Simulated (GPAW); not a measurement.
## How AlAs absorbs and reflects light

Aim: the dielectric function of AlAs, and the optical constants that follow from it.

Calculated with GPAW 26.7.0; DFT, PBE, plane-wave PAW (GPAW data sets), scalar-relativistic, RPA, optical limit.

## 1. Set-up

The structure is cubic, space group F-43m (No. 216). Conventional cell: a = 5.661 Å, b = 5.661 Å, c = 5.661 Å, α = 90.00°, β = 90.00°, γ = 90.00°. Nearest to As lie 4 Al at 2.45 Å. Al has 4 As at 2.45 Å nearest. Farther neighbours are not listed.

## 2. Ground state

First the ground state: is it a metal or has it a gap?

This step: DFT, PBE, plane-wave PAW (GPAW data sets), scalar-relativistic, ground state (GPAW 26.7.0).

File gs.py:

```python
from ase import Atoms
from ase.dft.bandgap import bandgap
from gpaw import GPAW, PW, FermiDirac

atoms = Atoms(['As', 'Al'],
              cell=[[0.000000000000, 2.830400000000, 2.830400000000],
                    [2.830400000000, 0.000000000000, 2.830400000000],
                    [2.830400000000, 2.830400000000, 0.000000000000]],
              scaled_positions=[[0.750000000000, 0.750000000000, 0.750000000000],
                                [0.000000000000, 0.000000000000, 0.000000000000]],
              pbc=[True, True, True])
atoms.calc = GPAW(mode=PW(550), xc='PBE', kpts={'size': (7, 7, 7), 'gamma': True},
                  occupations=FermiDirac(0.05), maxiter=150, txt='gs.txt')
print('energy (eV)', atoms.get_potential_energy())
print('Fermi level (eV)', atoms.calc.get_fermi_level())
print('valence electrons', atoms.calc.get_number_of_electrons())
print('gap (eV)', bandgap(atoms.calc, output=None)[0])
print('direct gap (eV)', bandgap(atoms.calc, direct=True, output=None)[0])
atoms.calc.write('gs.gpw')
```

On the command line:

```console
$ OMP_NUM_THREADS=1 python gs.py
```

Numbers of over 12 decimals in the logs are rounded to 6 here.

The log of the run:

```text
__  _  _
 | _ |_)|_||  |
 |__||  | ||/\| - 26.7.0

Versions:
  Python: 3.12.14
  ASE:    3.29.0
  Numpy:  2.5.5
  Scipy:  1.18.1
  Libxc:  7.0.0

Input parameters:
  mode=PW(ecut=550.0),
  kpts=MonkhorstPack(size=(7, 7, 7), gamma=True),
  maxiter=150,
  occupations=Occupations(name='fermi-dirac', width=0.05, fixmagmom=False),
  xc=XC(name='PBE')

Diagonalizing LCAO Hamiltonian
Converting LCAO to pw mode

                    As

       Al

Atoms  # Å, Bohr magnetons
|   | symbol |        x |        y |        z |    initial magnetic moments |
| 0 |     As | 4.245600 | 4.245600 | 4.245600 | ( 0.0000,  0.0000,  0.0000) |
| 1 |     Al | 0.000000 | 0.000000 | 0.000000 | ( 0.0000,  0.0000,  0.0000) |

Unit cell  # Å
| periodic |        x |        y |        z |  lengths |    angles |
|      yes | 0.000000 | 2.830400 | 2.830400 | 4.002790 | 60.000000 |
|      yes | 2.830400 | 0.000000 | 2.830400 | 4.002790 | 60.000000 |
|      yes | 2.830400 | 2.830400 | 0.000000 | 4.002790 | 60.000000 |

Number of symmetries: 24
Symmetry operations  # r_c * U_cc + t_c -> r_c
|    | kind |            matrix            |
|  0 |  E   |  1, 0, 0,  0, 1, 0,  0, 0, 1 |
|  1 |  σ   |  1, 0, 0,  0, 0, 1,  0, 1, 0 |
|  2 |  σ   |  1, 0,-1,  0, 1,-1,  0, 0,-1 |
|  3 |  C3  |  1, 0,-1,  0, 0,-1,  0, 1,-1 |
|  4 |  C3  |  1,-1, 0,  0,-1, 1,  0,-1, 0 |
|  5 |  σ   |  1,-1, 0,  0,-1, 0,  0,-1, 1 |
|  6 |  σ   |  0, 1, 0,  1, 0, 0,  0, 0, 1 |
|  7 |  C3  |  0, 1, 0,  0, 0, 1,  1, 0, 0 |
|  8 |  C2  |  0, 1,-1,  1, 0,-1,  0, 0,-1 |
|  9 |  S4  |  0, 1,-1,  0, 0,-1,  1, 0,-1 |
| 10 |  C3  |  0, 0, 1,  1, 0, 0,  0, 1, 0 |
| 11 |  σ   |  0, 0, 1,  0, 1, 0,  1, 0, 0 |
| 12 |  S4  |  0, 0,-1,  1, 0,-1,  0, 1,-1 |
| 13 |  C3  |  0, 0,-1,  0, 1,-1,  1, 0,-1 |
| 14 |  S4  |  0,-1, 1,  1,-1, 0,  0,-1, 0 |
| 15 |  C2  |  0,-1, 1,  0,-1, 0,  1,-1, 0 |
| 16 |  C3  |  0,-1, 0,  1,-1, 0,  0,-1, 1 |
| 17 |  S4  |  0,-1, 0,  0,-1, 1,  1,-1, 0 |
| 18 |  S4  | -1, 1, 0, -1, 0, 1, -1, 0, 0 |
| 19 |  C3  | -1, 1, 0, -1, 0, 0, -1, 0, 1 |
| 20 |  C3  | -1, 0, 1, -1, 1, 0, -1, 0, 0 |
| 21 |  S4  | -1, 0, 1, -1, 0, 0, -1, 1, 0 |
| 22 |  σ   | -1, 0, 0, -1, 1, 0, -1, 0, 1 |
| 23 |  C2  | -1, 0, 0, -1, 0, 1, -1, 1, 0 |

BZ-sampling:
  Number of BZ points: 343
  Number of IBZ points: 20

  Monkhorst-Pack size: [7, 7, 7]
  Monkhorst-Pack shift: [0, 0, 0]

K-points  # in reciprocal-cell coordinates
|     |                                coordinates |     weight |
|   0 | (  0.00000000,   0.00000000,   0.00000000) | 0.00291545 |
|   1 | (  0.14285714,   0.14285714,   0.00000000) | 0.01749271 |
|   2 | (  0.14285714,   0.14285714,   0.14285714) | 0.02332362 |
|   3 | (  0.28571429,   0.14285714,   0.14285714) | 0.03498542 |
|   4 | (  0.28571429,   0.28571429,   0.00000000) | 0.01749271 |
|   5 | (  0.28571429,   0.28571429,   0.14285714) | 0.06997085 |
|   6 | (  0.28571429,   0.28571429,   0.28571429) | 0.02332362 |
|   7 | (  0.42857143,  -0.28571429,  -0.28571429) | 0.03498542 |
|   8 | (  0.42857143,   0.28571429,  -0.42857143) | 0.13994169 |
|   9 | (  0.42857143,   0.28571429,  -0.28571429) | 0.06997085 |
| ... |                                            |            |
|  19 | (  0.42857143,   0.42857143,   0.42857143) | 0.02332362 |

Plane wave coefficients: 1363
Cutoff: 550.0 eV

Spin-components: 1 (collinear spins)
Bands:           8
Projectors:      10
Spin-degeneracy: 2
Datatype:        complex128

Parallelization:
  kpt:    1
  domain: 1
  band:   1

Density:
  Valence electrons: 8.0
  Components: 1
  Grid points: [24 24 24]
  Charge: 0.0  # |e|

Potential:
  Grid points: [24 24 24]

species:
  As:
    name:    Arsenic
    id:
    Z:       33.0
    valence: 5
    core:    28
    charge:  0.0  # [|e|]
    compensation charges:
      type: gauss
      rc: 0.33  # [Å]
      lmax: 2
    cutoffs:
      filter: 1.87  # [Å]
      core: 2.96  # [Å]
    projectors
    | kind |    occ | energy [eV] | rcut [Å] |
    |   4s |  2.000 |     -14.487 |    1.058 |
    |   4p |  3.000 |      -5.196 |    1.058 |
    |    s |        |      12.725 |    1.058 |
    |    p |        |      22.016 |    1.058 |
    |    d |        |       0.000 |    1.058 |

    Using partial waves for As as LCAO basis

  Al:
    name:    Aluminium
    id:
    Z:       13.0
    valence: 3
    core:    10
    charge:  0.0  # [|e|]
    compensation charges:
      type: gauss
      rc: 0.34  # [Å]
      lmax: 2
    cutoffs:
      filter: 1.91  # [Å]
      core: 2.36  # [Å]
    projectors
    | kind |    occ | energy [eV] | rcut [Å] |
    |   3s |  2.000 |      -7.753 |    1.085 |
    |   3p |  1.000 |      -2.712 |    1.085 |
    |    s |        |      19.459 |    1.085 |
    |    p |        |      24.499 |    1.085 |
    |    d |        |       0.000 |    1.085 |

    Using partial waves for Al as LCAO basis

Reference energy: -68106.396865  # eV

eigensolver:
  PPCG
  Converge bands: occupied
  niter=2

density mixing:
  MSR1-Mixer
  Pratt-step length: 0.05
  Maximum mixing coefficient: 0.75
  Old densities: 10
  SVD Regularization: 0.005
  Good broyden scale: 1.0
  Trust region scale: 1.0
  Backstep threshold: 4.0
  History deletion threshold: 6.0
  Fourier metric: weight=20.0, sigma=0.015

occupation numbers:
  Fermi-Dirac:
    width: 0.0500  # eV

poisson solver:
  ecut: 4400.0  # eV

xc functional:
  name: PBE with 2 nearest neighbor stencil

convergence criteria:
- Maximum [total energy] change in last 3 cyles: 0.0005 eV / valence electron
- Maximum integral of absolute [dens]ity change: 0.0001 electrons / valence electron
- Maximum integral of absolute [eigenst]ate change: 4e-08 eV^2 / valence electron
maximum number of iterations: 150

SCF iterations
|iter     |      energy | eigst |  dens |
|iter:   1||   -9.474633 | -0.44 |       |
|iter:   2||   -9.450834 | -2.52 | -0.83 |
|iter:   3||   -9.347462 | -1.93 | -0.86 |
|iter:   4||   -9.348369 | -3.32 | -1.47 |
|iter:   5||   -9.348504c| -4.39 | -2.02 |
|iter:   6||   -9.348520c| -5.86 | -2.81 |
|iter:   7||   -9.348522c| -7.32 | -3.69 |
|iter:   8||   -9.348522c| -8.19c| -4.11c|

Converged in 8 steps
SCF loop duration: 4.387 s (0.548 s/step)
Energy contributions relative to reference atoms: (reference = -68106.396865)

Energy contributions:
  Kinetic:          19.516551
  Coulomb:         -17.292118
  Zero:             -0.014556
  External:          0.000000
  Xc:              -11.558399
  Entropy:          -0.000000
  Spinorbit:         0.000000
  ----------------------------
  Free energy:      -9.348522
  Extrapolated:     -9.348522

dipole moment: (-6.378561, -6.378561, -6.378561)  # |e|*Ang

Fermi level: 5.067
Eigenvalues  # (at kpt = [0.000, 0.000, 0.000])
| band index |      eig [eV] | occ [0-2] |
|          0 |        -7.550 |     2.000 |
|          1 |         4.311 |     2.000 |
|          2 |         4.311 |     2.000 |
|          3 |         4.311 |     2.000 |
|          4 |         6.374 |     0.000 |
|          5 |         8.603 |     0.000 |
|          6 |         8.603 |     0.000 |
|          7 |         8.603 |     0.000 |

Gap: 1.542 eV
Transition (v -> c):
  (s=0, k=0, n=3, [0.00, 0.00, 0.00]) -> (s=0, k=16, n=4, [0.43, 0.43, 0.00])
Direct/indirect transitions are different
Direct gap: 2.063 eV
Transition at: (s=0, k=0, n=3, [0.00, 0.00, 0.00])

--- standard output ---
energy (eV) -9.348522
Fermi level (eV) 5.066955
valence electrons 8.0
gap (eV) 1.541843
direct gap (eV) 2.063491
```

Elapsed: 5.8 s, on 1 thread of Arm Neoverse V1, shared host; peak memory 0.14 GiB.

Read-outs, printed or worked out from the files:

| Quantity | Value |
| --- | --- |
| energy | -9.349 eV |
| Fermi energy | 5.067 eV |
| gap on the k-mesh | 1.542 eV |
| direct gap on the mesh | 2.063 eV |
| electrons | 8 |

There is a gap, 1.54 eV on this mesh (points off the mesh can give less), so no carriers' term is needed.

## 3. Bands for the response

At the fixed density, many empty bands are solved on the mesh of the response, since the spectrum sums over them.

This step: DFT, PBE, plane-wave PAW (GPAW data sets), scalar-relativistic, bands at fixed density (GPAW 26.7.0).

File nscf.py:

```python
from ase.dft.bandgap import bandgap
from gpaw import GPAW, FermiDirac

calc = GPAW('gs.gpw').fixed_density(kpts={'size': (11, 11, 11), 'gamma': True}, nbands=37, convergence={'bands': 31},
                                    occupations=FermiDirac(0.001), txt='nscf.txt')
print('gap (eV)', bandgap(calc, output=None)[0])
print('direct gap (eV)', bandgap(calc, direct=True, output=None)[0])
print('top band over the Fermi level (eV)', min(calc.get_eigenvalues(kpt=k)[30] for k in range(len(calc.get_ibz_k_points()))) - calc.get_fermi_level())
calc.write('full.gpw', mode='all')
```

On the command line:

```console
$ OMP_NUM_THREADS=1 python nscf.py
```

The log of the run:

```text
Diagonalizing LCAO Hamiltonian
Converting LCAO to pw mode
convergence criteria:
- Maximum integral of absolute [eigenst]ate change: 4e-08 eV^2 / valence electron
maximum number of iterations: 150

SCF iterations
|iter     |      energy | eigst |  dens |
|iter:   1||             | +3.80 |       |
|iter:   2||             | +2.18 |       |
|iter:   3||             | +0.51 |       |
|iter:   4||             | -0.52 |       |
|iter:   5||             | -1.79 |       |
|iter:   6||             | -2.84 |       |
|iter:   7||             | -3.85 |       |
|iter:   8||             | -4.70 |       |
|iter:   9||             | -5.23 |       |
|iter:  10||             | -5.75 |       |
|iter:  11||             | -6.23 |       |
|iter:  12||             | -6.62 |       |
|iter:  13||             | -7.11 |       |
|iter:  14||             | -7.53c|       |
SCF steps: 14
  __  _  _
 | _ |_)|_||  |
 |__||  | ||/\| - 26.7.0

Versions:
  Python: 3.12.14
  ASE:    3.29.0
  Numpy:  2.5.5
  Scipy:  1.18.1
  Libxc:  7.0.0

Input parameters:
  mode=PW(ecut=550.0),
  convergence={'bands': 31},
  gpts=array([24, 24, 24]),
  kpts=MonkhorstPack(size=(11, 11, 11), gamma=True),
  maxiter=150,
  nbands=37,
  occupations=Occupations(name='fermi-dirac', width=0.001, fixmagmom=False),
  parallel={},
  xc=XC(name='PBE')

--- standard output ---
gap (eV) 1.476527
direct gap (eV) 2.063491
top band over the Fermi level (eV) 31.829973
```

Run time: 74 s. Hardware: 1 thread; peak memory 0.2 GiB.

This step gave:

| Quantity | Value |
| --- | --- |
| gap on the k-mesh | 1.477 eV |

## 4. Dielectric function, RPA

Local fields let the induced charge screen the field inside the cell, which as a rule lowers ε, most along directions where the density is uneven.

This step: DFT, PBE, plane-wave PAW (GPAW data sets), scalar-relativistic, RPA, optical limit (GPAW 26.7.0).

File df.py:

```python
from gpaw.response.df import DielectricFunction

df = DielectricFunction('full.gpw', frequencies={'type': 'nonlinear', 'domega0': 0.03, 'omega2': 8},
                        ecut=50,
                        eta=0.12,
                        nbands=31,
                        txt='df.txt')
for direction in ['x', 'z']:
    df.get_dielectric_function(xc='RPA', direction=direction, filename=f'df_{direction}.csv')
```

On the command line:

```console
$ OMP_NUM_THREADS=1 python df.py
```

The log of the run:

```text
Using integrator: PointIntegrator
NonLinearFrequencyDescriptor(from 0.000 to 51.018 eV, 468 points)
Nonperiodic BCs:  [False False False]
Using integrator: PointIntegrator
NonLinearFrequencyDescriptor(from 0.000 to 51.018 eV, 468 points)
Nonperiodic BCs:  [False False False]

Calculating chi0 body with:
    Ground state adapter containing:
    Number of spins: 1
    Number of kpoints: 1331
    Number of irreducible kpoints: 56
    Number of completely occupied states: 4
    Number of partially occupied states: 4

    Linear response parametrization:
    q_c: [0.0, 0.0, 0.0]
    Number of frequency points: 468
    Planewave cutoff: 50.0
    Number of bands: 31
    Number of planewaves: 27
    Broadening (eta): 0.12

Integrating chi0 body.

Symmetries of q_c:
    Direct symmetries (Uq -> q): 24
    Indirect symmetries (TUq -> q): 24
In total 48 allowed symmetries.

56 groups of equivalent kpoints. 95.792637% reduction.

Integral kind: spectral function

Calculating chi0 optical extensions with:
    Ground state adapter containing:
    Number of spins: 1
    Number of kpoints: 1331
    Number of irreducible kpoints: 56
    Number of completely occupied states: 4
    Number of partially occupied states: 4

    Linear response parametrization:
    Number of frequency points: 468
    Planewave cutoff: 50.0
    Number of bands: 31
    Number of planewaves: 27
    Broadening (eta): 0.12
Integrating chi0 head and wings.

Symmetries of q_c:
    Direct symmetries (Uq -> q): 24
    Indirect symmetries (TUq -> q): 24
In total 48 allowed symmetries.

56 groups of equivalent kpoints. 95.792637% reduction.

Integral kind: spectral function wings
```

It took 7 s on 1 thread; peak memory 0.21 GiB.

This step gave:

* electronic dielectric constant ε∞, mean over x, y and z (by symmetry where fewer were run): 8.819
* main peak of Im epsilon, first axis: 4.254 eV

Some rows of df_x.csv (energy; Re and Im without local fields; Re and Im with them):

```text
0.000000, 9.864942, 0.000000, 8.818871, 0.000000
0.429336, 9.958292, 0.053155, 8.900416, 0.046453
0.878195, 10.273941, 0.119522, 9.176560, 0.104720
1.347938, 10.922696, 0.224402, 9.746719, 0.198127
1.840057, 12.248945, 0.544051, 10.930267, 0.499376
2.356191, 14.150943, 1.051461, 12.531706, 0.952312
2.898142, 18.350377, 5.740831, 16.110989, 5.216149
3.467895, 19.250792, 11.874867, 16.216736, 10.257840
4.067647, 14.656901, 24.199523, 12.653465, 18.718643
4.699832, -0.490151, 14.839665, -0.342321, 12.239095
5.367152, -4.504201, 14.511877, -2.667694, 12.273063
6.072622, -3.985994, 6.836310, -3.255562, 5.634984
6.819608, -3.663231, 4.894396, -2.645822, 4.326782
7.611886, -3.372943, 3.620906, -2.484149, 3.293540
8.453705, -2.577142, 2.060053, -2.047937, 2.010355
9.349861, -2.396921, 1.402307, -2.034641, 1.712495
10.305790, -1.826922, 0.834685, -1.658960, 1.112377
11.327680, -1.297671, 0.596269, -1.217469, 0.827818
12.422601, -0.792133, 0.401284, -0.724802, 0.501527
13.598673, -0.330389, 0.342106, -0.252825, 0.331190
```

Values under the direct gap are tails of Lorentzian lines. The Im ε, E ∥ x or z by photon energy; read off at these points:

photon energy (eV), Im ε, E ∥ x or z and a bar:
```
     0.00        0.0 
     0.50        0.1 
     1.00        0.1 
     1.50        0.2 
     2.00        1.0 #
     2.50        1.4 ##
     3.00        7.7 #########
     3.50       11.0 #############
     4.00       17.6 #####################
     4.24       24.8 ##############################
     4.50       16.9 ####################
     5.00       14.6 ##################
     5.50       12.6 ###############
     6.00        5.6 #######
     6.50        5.2 ######
     7.00        4.9 ######
     7.50        3.3 ####
     8.00        3.0 ####
     8.50        2.1 ##
     9.00        2.1 ###
     9.50        1.5 ##
    10.00        1.8 ##
    10.50        1.1 #
    11.00        1.0 #
    11.50        0.6 #
    12.00        0.7 #
    12.50        0.5 #
    13.00        0.4 #
    13.50        0.3
```

Table of Re ε, E ∥ x or z by photon energy:

| photon energy (eV) | Re ε, E ∥ x or z |
| --- | --- |
| 0.0 | 8.82 |
| 0.5 | 8.93 |
| 1.0 | 9.29 |
| 1.5 | 10.0 |
| 2.0 | 11.4 |
| 2.5 | 13.7 |
| 3.0 | 15.6 |
| 3.5 | 15.6 |
| 4.0 | 12.9 |
| 4.5 | -3.18 |
| 5.0 | -1.33 |
| 5.5 | -5.30 |
| 6.0 | -3.91 |
| 6.5 | -4.30 |
| 7.0 | -2.74 |
| 7.5 | -2.77 |
| 8.0 | -3.15 |
| 8.5 | -2.02 |
| 9.0 | -1.71 |
| 9.5 | -1.76 |
| 10.0 | -1.57 |
| 10.5 | -1.38 |
| 11.0 | -1.05 |
| 11.5 | -1.07 |
| 12.0 | -0.813 |
| 12.5 | -0.683 |
| 13.0 | -0.503 |
| 13.5 | -0.305 |

Table of refractive index n and extinction k by photon energy:

| photon energy (eV) | n | k |
| --- | --- | --- |
| 0.0 | 2.97 | 0 |
| 0.5 | 2.99 | 0.00915 |
| 1.0 | 3.05 | 0.0204 |
| 1.5 | 3.17 | 0.0389 |
| 2.0 | 3.38 | 0.147 |
| 2.5 | 3.71 | 0.188 |
| 3.0 | 4.06 | 0.950 |
| 3.5 | 4.17 | 1.32 |
| 4.0 | 4.16 | 2.11 |
| 4.5 | 2.64 | 3.19 |
| 5.0 | 2.59 | 2.83 |
| 5.5 | 2.05 | 3.08 |
| 6.0 | 1.21 | 2.32 |
| 6.5 | 1.11 | 2.35 |
| 7.0 | 1.20 | 2.04 |
| 7.5 | 0.883 | 1.88 |
| 8.0 | 0.783 | 1.94 |
| 8.5 | 0.660 | 1.57 |
| 9.0 | 0.714 | 1.49 |
| 9.5 | 0.521 | 1.43 |
| 10.0 | 0.652 | 1.41 |
| 10.5 | 0.436 | 1.25 |
| 11.0 | 0.463 | 1.13 |
| 11.5 | 0.289 | 1.07 |
| 12.0 | 0.344 | 0.965 |
| 12.5 | 0.261 | 0.867 |
| 13.0 | 0.283 | 0.764 |
| 13.5 | 0.267 | 0.613 |

Values under the direct gap are tails of Lorentzian lines. The Im ε, E ∥ x or z by photon energy; read off at these points:

| photon energy (eV) | without local fields | with local fields |
| --- | --- | --- |
| 0.00 | 0 | 0 |
| 0.50 | 0.0625 | 0.0547 |
| 1.00 | 0.142 | 0.124 |
| 1.50 | 0.278 | 0.246 |
| 2.00 | 1.04 | 0.994 |
| 2.50 | 1.54 | 1.40 |
| 3.00 | 8.45 | 7.71 |
| 3.50 | 12.8 | 11.0 |
| 4.00 | 22.3 | 17.6 |
| 4.24 | 30.2 | 24.8 |
| 4.50 | 18.7 | 16.9 |
| 4.93 | 17.6 | 14.5 |
| 5.00 | 17.3 | 14.6 |
| 5.50 | 13.6 | 12.6 |
| 6.00 | 6.46 | 5.60 |
| 6.50 | 5.31 | 5.24 |
| 7.00 | 5.24 | 4.90 |
| 7.50 | 3.52 | 3.33 |
| 8.00 | 2.65 | 3.04 |
| 8.50 | 2.10 | 2.07 |
| 9.00 | 2.04 | 2.13 |
| 9.50 | 1.32 | 1.49 |
| 10.00 | 1.44 | 1.84 |
| 10.50 | 0.869 | 1.09 |
| 11.00 | 0.881 | 1.04 |
| 11.50 | 0.491 | 0.620 |
| 12.00 | 0.549 | 0.664 |
| 12.50 | 0.373 | 0.452 |
| 13.00 | 0.368 | 0.433 |
| 13.50 | 0.321 | 0.327 |

The reflectivity at normal incidence, E ∥ x or z has structure finer than the step of the table below, so its rows give means over 0.5 eV, whole bins alone (the curve runs from 0 to 14.0 eV). Peaks (eV: height): 4.38: 55.6, 5.66: 61.5, 6.49: 55.5, 8.27: 56.8, 10.31: 56.9, 11.48: 59.2, 12.50: 55.5.

The reflectivity at normal incidence, E ∥ x or z by photon energy; means over each step:

photon energy (eV), reflectivity at normal incidence, E ∥ x or z (%) and a bar from the least value:
```
      0.5       24.9 
      1.0       25.6 #
      1.5       27.1 ##
      2.0       29.3 ####
      2.5       33.3 ########
      3.0       37.3 ############
      3.5       40.0 ###############
      4.0       47.3 ######################
      4.5       52.6 ###########################
      5.0       49.4 ########################
      5.5       55.9 ##############################
      6.0       52.7 ###########################
      6.5       51.9 ##########################
      7.0       48.4 #######################
      7.5       49.9 ########################
      8.0       53.4 ############################
      8.5       50.8 #########################
      9.0       46.0 ####################
      9.5       50.8 #########################
     10.0       46.9 #####################
     10.5       54.3 ############################
     11.0       49.0 #######################
     11.5       55.6 ##############################
     12.0       49.9 ########################
     12.5       53.0 ###########################
     13.0       49.2 ########################
     13.5       44.8 ###################
```

From ε follow the optical constants at some laser and lamp lines:

| wavelength (nm) | n | k | R (%) | 1/α |
| --- | --- | --- | --- | --- |
| 1550 | 3.02 | 0.015 | 25.2 | 8.0 µm |
| 1064 | 3.08 | 0.025 | 26.0 | 3.4 µm |
| 800 | 3.18 | 0.042 | 27.2 | 1.5 µm |
| 532 | 3.52 | 0.131 | 31.1 | 324 nm |
| 450 | 3.90 | 0.517 | 35.8 | 69 nm |
| 405 | 3.94 | 1.066 | 38.3 | 30 nm |
| 193 | 1.28 | 2.392 | 53.1 | 6.4 nm |

Below the direct gap, k and the depth come from the tails of the Lorentzian lines, not from transitions.

Rows near the edge hang on the gap, which this functional as a rule makes too small, and phonon-assisted absorption is left out.

## 5. Summary of results

```json
{
  "electronic dielectric constant ε∞, mean over x, y and z (by symmetry where fewer were run) (RPA)": "8.82",
  "main peak of Im epsilon, first axis": "4.25 eV"
}
```

At this level (PBE, RPA) AlAs has ε∞ = 8.82 and n = 3.02 at 1550 nm, and Im ε peaks at 4.3 eV. On the mesh the gap is 1.48 eV and the least direct gap 2.06 eV, so on this mesh the band edges lie at different points. Local fields change the static value along x from 9.86 to 8.82 (-11 %). Distinct maxima of Im ε, read by a parabola through the highest points, lie at 3.07 eV (8.4), 4.25 eV (25), 4.98 eV (15) and 5.46 eV (13). Excitons and phonon-assisted transitions are missing; PBE gaps are as a rule too small, which pulls the onset down and ε∞ up. The sum runs over mesh points, so small or evenly spaced maxima can still be ripples of the mesh.

[Machine, clock and banner lines and Python warnings are left out of the logs.]

[Logs are printed without paths, hosts, clocks, repeated set-up lines and the standing remarks that a program may print on its own settings, such as how far it seeks lower states.]

[Hosts, paths, dates, database ids (printed as entryN), source tags and the programs' standing remarks are cut or masked in the printed files.]
